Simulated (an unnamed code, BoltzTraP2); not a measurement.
**RbH: band edges, effective masses and transport**

How do electrons and holes move in RbH? Find the band edges, their curvature and the transport coefficients against doping.

Method: DFT LDA, scalar-relativistic, plane waves, PAW, in the unnamed code.

The database entry behind the starting cell differs from later determinations by our own check (0.1 to 0.3 % short, probably kX units), so it need not match the best structure at ambient conditions.

## Step 1: Set-up

The structure is cubic, space group Fm-3m (No. 225). Conventional cell: a = 6.037 Å, b = 6.037 Å, c = 6.037 Å, α = 90.00°, β = 90.00°, γ = 90.00°. Nearest to Rb lie 6 H at 3.02 Å. Nearest to H lie 6 Rb at 3.02 Å. Farther neighbours are not listed.

## Step 2: A first look on a coarse mesh

A cheap first run: it tells metal from semiconductor and sets the mesh and the occupations of what follows.

input.yaml reads:

```yaml
crystal:
  lattice:
    - [0.0, 3.0185, 3.0185]
    - [3.0185, 0.0, 3.0185]
    - [3.0185, 3.0185, 0.0]
  atoms:
    - { symbol: Rb, position: [0.0, 0.0, 0.0] }
    - { symbol: H, position: [0.5, 0.5, 0.5] }
kpoints:
  mp_grid: { grid: [6, 6, 6] }
hamiltonian:
  xc: lda
scf:
  occupations: { method: gaussian, width: 0.1 }
output:
  forces: true
  stress: true
  eigenvalues: true
```

Run with:

```
$ dft run input.yaml --threads 2 --pin off --max-ram 5120MiB --backend cpu --events-out ev --progress --plain --runs-dir out
```

Numbers of over 12 decimals in the logs are rounded to 6 here.

What it wrote:

```text
Engine: dft, aarch64-unknown-linux-gnu
Pseudopotentials: kind: paw
Pseudopotential: Rb, paw, valence charge 9, recommended cutoff 420 eV (normal), Rb.paw
Pseudopotential: H, paw, valence charge 1, recommended cutoff 420 eV (normal), H.paw
Functional definition: SPW92
  exchange = slater_x
  correlation = pw_c
Crystal: 2 atoms, lattice volume = 55.005 Å³
Basis set: ecut = 420 eV, 1067 PW (Γ)
Bands: 9, of which v1, the nominal top of the filled ones, is band 5 counted from 1 (4 counted from 0)
Symmetry: 48 space group operations
Space group: Fm-3m (ITA 225), of the structure as read, at distance tolerance 3.8e-5 Å
k-points: 16 of 216
Non-local potential: Rb, projectors of the file, l = 0: 3, l = 1: 2, l = 2: 2
Non-local potential: H, projectors of the file, l = 0: 2, l = 1: 1
PAW form: soft (Blöchl's): semilocal exchange-correlation on the pseudo side does not see the compensation charge
PAW frozen core: Rb, regenerated for the run's functional, and the local potential with it (the file was generated under x = pbe(κ = 0.804, μ = 0.219515), c = pbe(β = 0.066725))
PAW one-centre angular grid: Rb, 110 points (default); XC on 64 Gauss nodes
PAW one-centre angular grid: H, 110 points (default); XC on 64 Gauss nodes
Initial density: superposition of atomic densities (neutral atoms: chi_scale 0, normalization atom), corrected by the library's trained network
Initial wavefunctions: pseudopotential atomic-orbital guess
Functional: x = slater, c = lda
SCF iter   1: F=—  HF=-3186.766299 eV  |F-HF|=—  |Δ(HF+E_count)|=         —  Δρ=8.88e-3  dr2=4.44e-2  ethr=1.77e-3  ⟨swp⟩=6.9  Hψ=1188  notcnv=0
preconditioner: auto → none  [insulator: Δε(μ)=2.332 eV  Ē_g=13.774 eV  σ=0.100 eV  W_gap=1.00  n_scr=8 (ndim 8)  ℏωp=14.2 eV  f_vac=0.027  D(μ)=0.00/eV (n_scr^D=0)  ε∞_Penn≈2.1]
SCF iter   2: F=—  HF=-3186.751935 eV  |F-HF|=—  |Δ(HF+E_count)|=   1.44e-2  Δρ=1.82e-3  dr2=1.20e-3  ethr=4.44e-4  ⟨swp⟩=1.4  Hψ=283  notcnv=0
SCF iter   3: F=—  HF=-3186.751687 eV  |F-HF|=—  |Δ(HF+E_count)|=   2.48e-4  Δρ=5.85e-4  dr2=8.92e-5  ethr=1.20e-5  ⟨swp⟩=1.9  Hψ=158  notcnv=0
SCF iter   4: F=—  HF=-3186.751672 eV  |F-HF|=—  |Δ(HF+E_count)|=   1.58e-5  Δρ=4.93e-5  dr2=5.00e-7  ethr=8.92e-7  ⟨swp⟩=2.0  Hψ=220  notcnv=0
iter 5 did not close the SCF: its close was put off for the readings that it lacked (scf_convergence_deferred on its scf_iter line)
SCF iter   5: F=-3186.751672 eV  HF=-3186.751672 eV  |F-HF|=1.99e-9  |Δ(HF+E_count)|=   1.43e-8  Δρ=5.72e-6  dr2=4.10e-9  ethr=5.00e-9  ⟨swp⟩=2.0  Hψ=204  notcnv=0
SCF iter   6: F=-3186.751672 eV  HF=-3186.751672 eV  |F-HF|=5.00e-11  |Δ(HF+E_count)|=   1.96e-9  Δρ=4.31e-7  dr2=7.73e-11  ethr=4.10e-11  ⟨swp⟩=2.5  Hψ=509  notcnv=0
SCF 1 converged in 6 iterations: F = -3186.751672 eV  dr2 = 7.73e-11
  greatest PAW one-centre occupation: 0.974 electrons in one spin orbital (limit 2), on the Rb atom at site 0 (counted from 0), in its partial waves of l = 0
SCF converged after 6 iterations
Free energy (F): -3186.751672 eV
Harris-Foulkes:  -3186.751672 eV  (|F-HF|=5.00e-11)
Internal energy: -3186.751672 eV  (E = F + TS)
E sigma→0 (E₀):  -3186.751672 eV
Fermi energy:    3.208082 eV
--- Per-component energies (eV) ---
  E_band       = -95.298450
  E_kinetic    = 204.840794
  E_local      = -583.681970  (includes V_loc(G=0)·N_el)
  E_nonlocal   = 178.646644
  E_hartree    = 146.158582
  E_xc         = -137.266647
  E_vxc        = -147.084844  (∫ρ·V_xc dr)
  E_paw        = -2523.951582  (= ΣΔE_a)
  E_vpaw       = -40.335047  (= ΣTr[D̂ρ^β])
  E_aug_tail   = -0.001014  (compensation charges beyond the density's cutoff)
  E_ewald      = -471.767737
  E_core_change = 0.271259  (= ΣΔE_core)
  E_smearing   = -0.000000  (= −TS)
  E_closure    = -0.000000  (closes the sum)
  Σ components = -3186.751672   (vs F -3186.751672, Δ=0.00e0)
--- Forces (eV/Å), atoms counted from 1 ---
  atom   1  Rb    -0.00000000    -0.00000000    -0.00000000
  atom   2  H      0.00000000    -0.00000000    -0.00000000
  max |Σ_I F_I| component: 9.53e-31 eV/Å
--- Stress (GPa, compression-positive) ---
       -1.467071      -0.000000       0.000000
        0.000000      -1.467071       0.000000
        0.000000      -0.000000      -1.467071
  P = ⅓ Tr σ = -1.4671 GPa (-14.671 kbar)
--- Band table (eV; the first three rows and the last of 16) ---
  k-point 0: bands = ["-24.1911", "-8.0764", "-8.0764", "-8.0764", "-0.0608", "8.4836", "8.5328", "8.5328", "8.5328"]
  k-point 1: bands = ["-24.1813", "-8.2166", "-8.0911", "-8.0911", "0.3418", "7.2053", "8.5024", "8.6482", "8.6482"]
  k-point 2: bands = ["-24.1617", "-8.4761", "-8.1202", "-8.1202", "1.2817", "5.3983", "8.2329", "8.2329", "8.9369"]
  k-point 15: bands = ["-24.1392", "-8.4576", "-8.3174", "-8.2606", "1.4347", "6.3445", "6.7569", "8.2330", "11.1548"]
```

Elapsed: 0.84 s, on 2 threads of Arm Neoverse V2, shared host; peak memory 0.25 GiB; 1.1 s of CPU time.

Numbers from this step:

```
free energy                         : -3186.7517 eV
pressure                            : -1.467 GPa
energy per atom                     : -1593.3758 eV
volume per atom                     : 27.50 Å³
VBM k                               : 0, 0, -0.5
CBM k                               : 0, 0, -0.5
gap on the ground-state mesh        : 2.535 eV
direct gap on the ground-state mesh : 2.535 eV
```

The cell starts stretched (-1.5 GPa), and the mesh shows a gap of 2.54 eV.

## Step 3: Relaxation

Gaps and masses hang on the geometry, which is therefore relaxed at this level first.

input.yaml, the sections that differ from step 2:

```yaml
kpoints:
  mp_grid: { grid: [8, 8, 8] }
scf:
  occupations: { method: gaussian, width: 0.02 }
output:
  forces: true
  stress: true
  eigenvalues: true
  write_density: true
  write_potential: true
  elf: true
  volumetric_format: npy
relax:
  adjacent_minimum: "off"
  f_tol: 0.005
  max_steps: 80
  cell: { stress_tol: 0.05 }
# crystal, hamiltonian: as in step 2
```

What it wrote:

```text
[...]
Crystal: 2 atoms, lattice volume = 55.005 Å³
Basis set: ecut = 420 eV, 1067 PW (Γ)
Bands: 9, of which v1, the nominal top of the filled ones, is band 5 counted from 1 (4 counted from 0)
Symmetry: 48 space group operations
[...]
k-points: 29 of 512
[...]
SCF iter   1: F=—  HF=-3186.766374 eV  |F-HF|=—  |Δ(HF+E_count)|=         —  Δρ=8.84e-3  dr2=4.40e-2  ethr=1.77e-3  ⟨swp⟩=6.9  Hψ=2213  notcnv=0
[...]
SCF iter   6: F=-3186.751686 eV  HF=-3186.751686 eV  |F-HF|=7.00e-11  |Δ(HF+E_count)|=  6.82e-10  Δρ=4.24e-7  dr2=9.18e-11  ethr=4.64e-11  ⟨swp⟩=5.9  Hψ=1377  notcnv=0
SCF 1 converged in 6 iterations: F = -3186.751686 eV  dr2 = 9.18e-11
[...]
relax step   1: F+E_penalty+E_count = -3186.75168589 eV  Δ(F+E_penalty+E_count) = +0.000e0 eV  max|allowed force component| = 5.608e-31 eV/Å  Δτ_max = 0.0000 Å  P = -1.468 GPa  Ω = 55.005 Å³  (6 SCF iters, dr2 threshold 1.00e-7 eV, accepted)
Crystal: 2 atoms, lattice volume = 51.321 Å³
Basis set: ecut = 420 eV, 965 PW (Γ)
[...]
iter 1 solved again at ethr=8.27e-5 eV; its pass at ethr=3.10e-3 eV (dr2=8.27e-3 eV) is discarded
[...]
SCF iter   4: F=-3186.778394 eV  HF=-3186.778393 eV  |F-HF|=9.92e-8  |Δ(HF+E_count)|=   6.92e-6  Δρ=1.96e-5  dr2=1.48e-7  ethr=2.00e-9  ⟨swp⟩=10.0  Hψ=2247  notcnv=0
SCF 2 converged in 4 iterations: F = -3186.778394 eV  dr2 = 1.48e-7
relax step   2: F+E_penalty+E_count = -3186.77839353 eV  Δ(F+E_penalty+E_count) = -2.671e-2 eV  max|allowed force component| = 3.435e-30 eV/Å  Δτ_max = 0.0000 Å  P = -0.753 GPa  Ω = 51.321 Å³  energy of the carried Pulay correction = +6.762e-4 eV  (4 SCF iters, dr2 threshold 2.00e-7 eV, accepted)
Crystal: 2 atoms, lattice volume = 47.937 Å³
Basis set: ecut = 420 eV, 941 PW (Γ)
[...]
SCF iter   5: F=-3186.785723 eV  HF=-3186.785723 eV  |F-HF|=1.32e-9  |Δ(HF+E_count)|=   1.26e-7  Δρ=2.09e-6  dr2=2.16e-9  ethr=2.00e-9  ⟨swp⟩=10.5  Hψ=1894  notcnv=0
SCF 3 converged in 5 iterations: F = -3186.785723 eV  dr2 = 2.16e-9
relax step   3: F+E_penalty+E_count = -3186.78572314 eV  Δ(F+E_penalty+E_count) = -7.330e-3 eV  max|allowed force component| = 1.720e-31 eV/Å  Δτ_max = 0.0000 Å  P = +0.174 GPa  Ω = 47.937 Å³  energy of the carried Pulay correction = +1.340e-3 eV  (5 SCF iters, dr2 threshold 2.00e-7 eV, accepted)
[...]
relax step   4: F+E_penalty+E_count = -3186.78589733 eV  Δ(F+E_penalty+E_count) = -1.742e-4 eV  max|allowed force component| = 3.287e-32 eV/Å  Δτ_max = 0.0000 Å  P = -0.014 GPa  Ω = 48.536 Å³  energy of the carried Pulay correction = +1.219e-3 eV  (4 SCF iters, dr2 threshold 7.53e-8 eV, accepted)
[...]
SCF iter   4: F=-3186.785033 eV  HF=-3186.785033 eV  |F-HF|=9.09e-13  |Δ(HF+E_count)|=   1.66e-9  Δρ=2.95e-7  dr2=1.50e-11  ethr=1.00e-12  ⟨swp⟩=6.2  Hψ=1425  notcnv=0
SCF 5 converged in 4 iterations: F = -3186.785033 eV  dr2 = 1.50e-11
relax step   5: F+E_penalty+E_count = -3186.78503271 eV  Δ(F+E_penalty+E_count) = +8.646e-4 eV  max|allowed force component| = 2.958e-31 eV/Å  Δτ_max = 0.0000 Å  P = -0.031 GPa  Ω = 48.536 Å³  stress off target by 3.08e-2 GPa  SCF on the basis re-selected at this cell (its energy is not comparable with the rows above)  (4 SCF iters)
basis re-selected at this cell: Δ(F+E_penalty+E_count) = +8.646e-4 eV, ΔP = -0.017 GPa vs the last step (what re-selecting the basis moved, of the pressure what is left beyond the Pulay correction that the steps carried, after the strain that the cell walked since its last selection, with what the two solves' SCF thresholds leave and, on support functions, any second-order correction that the steps lacked; it is no m [...]
SCF converged after 4 iterations
Free energy (F): -3186.785033 eV
[...]
Internal energy: -3186.785033 eV  (E = F + TS)
E sigma→0 (E₀):  -3186.785033 eV
Fermi energy:    4.084936 eV
[...]
--- Stress (GPa, compression-positive) ---
       -0.030813       0.000000      -0.000000
        0.000000      -0.030813       0.000000
       -0.000000       0.000000      -0.030813
  P = ⅓ Tr σ = -0.0308 GPa (-0.308 kbar)
--- Band table (eV; the first three rows and the last of 29) ---
[...]
--- Relaxed structure (4 steps of the walk, 4 accepted, 1 SCFs on fresh bases) ---
  F+E_penalty+E_count = -3186.78503271 eV   max|allowed force component| = 2.958e-31 eV/Å   (the final SCF, on the basis selected at the relaxed cell)
  cell:  # Å, volume = 48.5361 Å³
    - [0, 2.895198, 2.895198]
    - [2.895198, 0, 2.895198]
    - [2.895198, 2.895198, 0]
  atoms:
    - { symbol: Rb, position: [0, 0, 0] }
    - { symbol: H, position: [0.5, 0.5, 0.5] }
```

Elapsed: 2.5 s, on 2 threads; peak memory 0.28 GiB.

Step by step:

| step | energy less that of the first step (eV) | largest force component (eV/Å) | pressure (GPa) | volume (Å³) |
| --- | --- | --- | --- | --- |
| 1 | 0.0000 | 0.0000 | -1.47 | 55.01 |
| 2 | -0.0267 | 0.0000 | -0.75 | 51.32 |
| 3 | -0.0340 | 0.0000 | 0.17 | 47.94 |
| 4 | -0.0342 | 0.0000 | -0.01 | 48.54 |
| 5* | -0.0333 | 0.0000 | -0.03 | 48.54 |

Relaxation steps marked * repeat the geometry before them on a plane-wave basis chosen anew for their cell, so energy and pressure can jump there.

Forces are held to the 48 operations that the run works with; a distortion that breaks them can't arise in this run.

| conventional cell, symmetrised | before | after | change |
| --- | --- | --- | --- |
| a (Å) | 6.037 | 5.790 | -4.1 % |
| b (Å) | 6.037 | 5.790 | -4.1 % |
| c (Å) | 6.037 | 5.790 | -4.1 % |
| volume (Å³/atom) | 27.50 | 24.27 | -11.8 % |

The relaxed structure:

```xyz
2
Lattice="0.0000 2.8952 2.8952 2.8952 0.0000 2.8952 2.8952 2.8952 0.0000" Properties=species:S:1:pos:R:3 pbc="T T T"
Rb    0.0000    0.0000    0.0000
H     2.8952    2.8952    2.8952
```

This step gave:

```yaml
free_energy: -3186.7850 eV
pressure: -0.03081 GPa
energy_per_atom: -1593.3925 eV
volume_per_atom: 24.27 Å³
gap_on_the_ground_state_mesh: 2.428 eV
direct_gap_on_the_ground_state_mesh: 2.428 eV
```

Electrostatic potential energy in the ac plane of the conventional cell at fractional y = 0.000, with atoms of Rb and H within 0.2 Å of it. With pseudopotentials it is smooth inside the atoms' cores, unlike the true potential.

Values in eV, 16 rows by 16 columns, each cell a mean:
```
-120  -78  -19    0    6    7    6  -11  -22    2    7    7    3   -7  -47 -110
 -56  -30   -6    2    6    7    7    6    5    7    7    7    4   -1  -17  -47
  -9   -4    1    4    6    7    7    7    7    7    7    6    5    3   -1   -7
   3    4    5    6    6    6    6    6    5    6    6    6    6    5    4    3
   7    7    7    6    6    4    2    0    0    1    4    5    6    6    7    7
   7    7    7    7    5    1   -6  -19  -23  -12   -1    4    6    7    7    7
  -2    6    7    7    4   -4  -30  -78  -91  -51  -12    1    6    7    7    2
 -37   -2    7    7    3   -9  -56 -120 -125  -91  -23    0    5    7    5  -22
 -22    2    7    7    3   -7  -47 -110 -120  -78  -19    0    6    7    6  -11
   5    7    7    7    4   -1  -17  -47  -56  -30   -6    2    6    7    7    6
   7    7    7    6    5    3   -1   -7   -9   -4    1    4    6    7    7    7
   5    6    6    6    6    5    4    3    3    4    5    6    6    6    6    6
   0    1    4    5    6    6    7    7    7    7    7    6    6    4    2    0
 -23  -12   -1    4    6    7    7    7    7    7    7    7    5    1   -6  -19
 -91  -51  -12    1    6    7    7    2   -2    6    7    7    4   -4  -30  -78
-125  -91  -23    0    5    7    5  -22  -37   -2    7    7    3   -9  -56 -120
```
Columns run along a (5.8 Å; values clipped at the 3rd and 97th percentile), rows up along c (5.8 Å), edges of the conventional cell, whose origin can differ from the input's. Atoms in or near the plane, at fractional coordinates: Rb at (0.00, 0.00), Rb at (0.50, 0.50), H at (0.50, 0.00), H at (0.00, 0.50).

ELF in the ac plane of the conventional cell at fractional y = 0.000, with atoms of Rb and H within 0.2 Å of it. It is the smooth field of the valence electrons, not physical close to the nuclei.

Ten even steps from '_' (0.20 × 1e-1) to '@' (9.99 × 1e-1), each cell a mean:
```
--##%%==..++@@@@@@@@%%::::##%%==
%%%%##--__==@@@@@@@@##....++%%%%
##**==..__::==++++++--____::++##
::..__________....__________..::
::....____..--==++==::______..::
%%%%++..__==##%%%%%%**::__--##%%
@@@@%%....**%%##**%%%%==__++@@@@
@@@@%%::::##%%--..**%%++..++@@@@
@@@@%%::::##%%==--##%%==..++@@@@
@@@@##....++%%%%%%%%##--__==@@@@
++++--____::++####**==..__::==++
..__________..::::..__________..
++==::______..::::....____..--==
%%%%**::__--##%%%%%%++..__==##%%
**%%%%==__++@@@@@@@@%%....**%%##
..**%%++..++@@@@@@@@%%::::##%%--
```
Columns run along a (5.8 Å), rows up along c (5.8 Å), edges of the conventional cell, whose origin can differ from the input's. Atoms in or near the plane, at fractional coordinates: Rb at (0.00, 0.00), Rb at (0.50, 0.50), H at (0.50, 0.00), H at (0.00, 0.50).

Valence density in the ac plane of the conventional cell at fractional y = 0.000, with atoms of Rb and H within 0.2 Å of it. It is the smooth field of the valence electrons, not physical close to the nuclei.

Ten even steps from '0' (0.0 e/Å³) to '9' (2.0 e/Å³), each cell a mean:
```
8951001341000289
8620000110000148
3200000000000012
0000000000000000
0000000110000000
0000002553100000
2100026998300001
5200038869510014
4100028989510013
1000014886200001
0000001232000000
0000000000000000
1000000000000001
5310000000000025
9830000121000269
6951001452000388
```
Columns run along a (5.8 Å), rows up along c (5.8 Å), edges of the conventional cell, whose origin can differ from the input's. Atoms in or near the plane, at fractional coordinates: Rb at (0.00, 0.00), Rb at (0.50, 0.50), H at (0.50, 0.00), H at (0.00, 0.50).

## Step 4: Relaxing the structure

This relaxation starts from the cell in which the run before ended, with a plane-wave basis chosen for that cell.

input.yaml, the sections that differ from step 3:

```yaml
crystal:
  lattice:
    - [0.0, 2.8951978169, 2.8951978169]
    - [2.8951978169, 0.0, 2.8951978169]
    - [2.8951978169, 2.8951978169, 0.0]
  atoms:
    - { symbol: Rb, position: [0.0, 0.0, 0.0] }
    - { symbol: H, position: [0.5, 0.5, 0.5] }
output:
  forces: true
  stress: true
  eigenvalues: true
# kpoints, hamiltonian, scf, relax: as in step 3
```

What it wrote:

```text
[...]
Crystal: 2 atoms, lattice volume = 48.536 Å³
Basis set: ecut = 420 eV, 941 PW (Γ)
Bands: 9, of which v1, the nominal top of the filled ones, is band 5 counted from 1 (4 counted from 0)
Symmetry: 48 space group operations
[...]
k-points: 29 of 512
[...]
P = ⅓ Tr σ = -0.0308 GPa (-0.308 kbar)
--- Band table (eV; the first three rows and the last of 29) ---
[...]
--- Relaxed structure (1 steps of the walk, 1 accepted, 1 SCFs on fresh bases) ---
[...]
cell:  # Å, volume = 48.5361 Å³
    - [0.0, 2.8951978169, 2.8951978169]
    - [2.8951978169, 0.0, 2.8951978169]
    - [2.8951978169, 2.8951978169, 0.0]
  atoms:
    - { symbol: Rb, position: [0.0, 0.0, 0.0] }
    - { symbol: H, position: [0.5, 0.5, 0.5] }
[key lines of the parts left out:]
SCF converged after 3 iterations
Free energy (F): -3186.785033 eV
Fermi energy:    4.084936 eV
```

The job ended after 1.8 s (2 threads; peak memory 0.27 GiB).

Little changed from the start: no atom moved by 0.005 Å and no cell edge by 0.1 %.

## Step 5: Tighter thresholds

The runs that follow take small differences, which need a base closer to rest than an ordinary relaxation gives.

input.yaml, the sections that differ from step 4:

```yaml
scf:
  occupations: { method: fixed }
relax:
  adjacent_minimum: "off"
  f_tol: 0.001
  max_steps: 60
  cell: { stress_tol: 0.01 }
# crystal, kpoints, hamiltonian, output: as in step 4
```

What it wrote:

```text
[...]
Crystal: 2 atoms, lattice volume = 48.536 Å³
Basis set: ecut = 420 eV, 941 PW (Γ)
Bands: 9, of which v1, the nominal top of the filled ones, is band 5 counted from 1 (4 counted from 0)
Symmetry: 48 space group operations
[...]
k-points: 29 of 512
[...]
P = ⅓ Tr σ = -0.0004 GPa (-0.004 kbar)
--- Band table (eV; the first three rows and the last of 29) ---
[...]
--- Relaxed structure (3 steps of the walk, 3 accepted, 1 SCFs on fresh bases) ---
[...]
cell:  # Å, volume = 48.4354 Å³
    - [0, 2.893195, 2.893195]
    - [2.893195, 0, 2.893195]
    - [2.893195, 2.893195, 0]
  atoms:
    - { symbol: Rb, position: [0, 0, 0] }
    - { symbol: H, position: [0.500000, 0.500000, 0.500000] }
[key lines of the parts left out:]
SCF converged after 5 iterations
Free energy (F): -3186.785043 eV
Fermi energy:    2.887742 eV
```

The job ended after 1.8 s (2 threads; peak memory 0.27 GiB; 3.3 s of CPU time).

Little changed from the start: no atom moved by 0.005 Å and no cell edge by 0.1 %.

Numbers from this step:

* pressure: -3.53e-4 GPa
* volume per atom: 24.22 Å³
* gap on the ground-state mesh: 2.426 eV
* direct gap on the ground-state mesh: 2.426 eV

(Continued in part 2 of 3.)

[Launcher and loader lines and one remark on files are left out of these logs.]

[Logs are printed without paths, hosts, clocks, repeated set-up lines and the standing remarks that a program may print on its own settings, such as how far it seeks lower states.]

[Hosts, paths, dates, database ids (printed as entryN), source tags and the programs' standing remarks are cut or masked in the printed files.]
